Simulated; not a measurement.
In doubt: masses and optical values from hybrid runs of this build are listed as unsure (in some of the runs), which bears on the screening that GW takes from such a start.

Consider LiTaO3 (R3c).

```
Li Ta O
1.0
     2.57700    1.48783    4.59433
    -2.57700    1.48783    4.59433
     0.00000   -2.97566    4.59433
Li Ta O
2 2 6
Direct
  0.28080 0.28080 0.28080
  0.78080 0.78080 0.78080
  0.00090 0.00090 0.00090
  0.50090 0.50090 0.50090
  0.11927 0.36370 0.72643
  0.72643 0.11927 0.36370
  0.36370 0.72643 0.11927
  0.22643 0.86370 0.61927
  0.86370 0.61927 0.22643
  0.61927 0.22643 0.86370
```

The cell and positions come from the Crystallography Open Database and are kept as given unless a step says otherwise. Spin-orbit coupling is left out unless a run names it. PAW set soft_2, made with PBE.

Gaps computed with an electronic-structure code without a self-energy: HSE06 5.41 eV and PBE0 6.17 eV.

Question: What gap should G0W0 on HSE06 give (4×4×4 mesh, 579 empty bands, screening to 180 eV, default PAW files)?

About 6.04 eV: on its mesh the run moves the gap from 5.43 eV by +0.62 eV, and the mesh misses the edges by 0.02 eV. Among the scalar-relativistic levels given, PBE0 is nearest (+0.13 eV). Bands and cutoff are finite, so the gap is not at the basis limit. The miss can reach some tenths of an eV and take either sign; the mesh is an error of its own. The many-body steps are scalar-relativistic: spin-orbit coupling is not in them.

Measured cost of the runs behind these results (LiTaO3, 10 atoms, k-mesh 4×4×4, cutoff 420 eV), all on 1 × NVIDIA H100 80GB HBM3 (shared by up to 6 runs) with 3 threads of AMD EPYC 7R13 (Zen 3), shared host:

| run | level | empty bands | screening cutoff | frequencies | wall time |
| --- | --- | --- | --- | --- | --- |
| SCF and bands | HSE06 | – | – | – | 26 s |
| G0W0 | HSE06 | 579 | 180 eV | contour deformation | 96 s |
| SCF and bands | PBE0 | – | – | – | 27 s |

[Paths, hosts, dates, memory and timing lines, banners, echoed tables and standing remarks are left out of the program output.]

[Logs are printed without paths, hosts, clocks, repeated set-up lines and the standing remarks that a program may print on its own settings, such as how far it seeks lower states.]

[Runs of the session that timed out or met a known fault of the program may be left out.]

[Cells called generated may have been cut or substituted from an entry of the Crystallography Open Database or the Materials Project.]

[Hosts, paths, dates, database ids (printed as entryN), source tags and the programs' standing remarks are cut or masked in the printed files.]
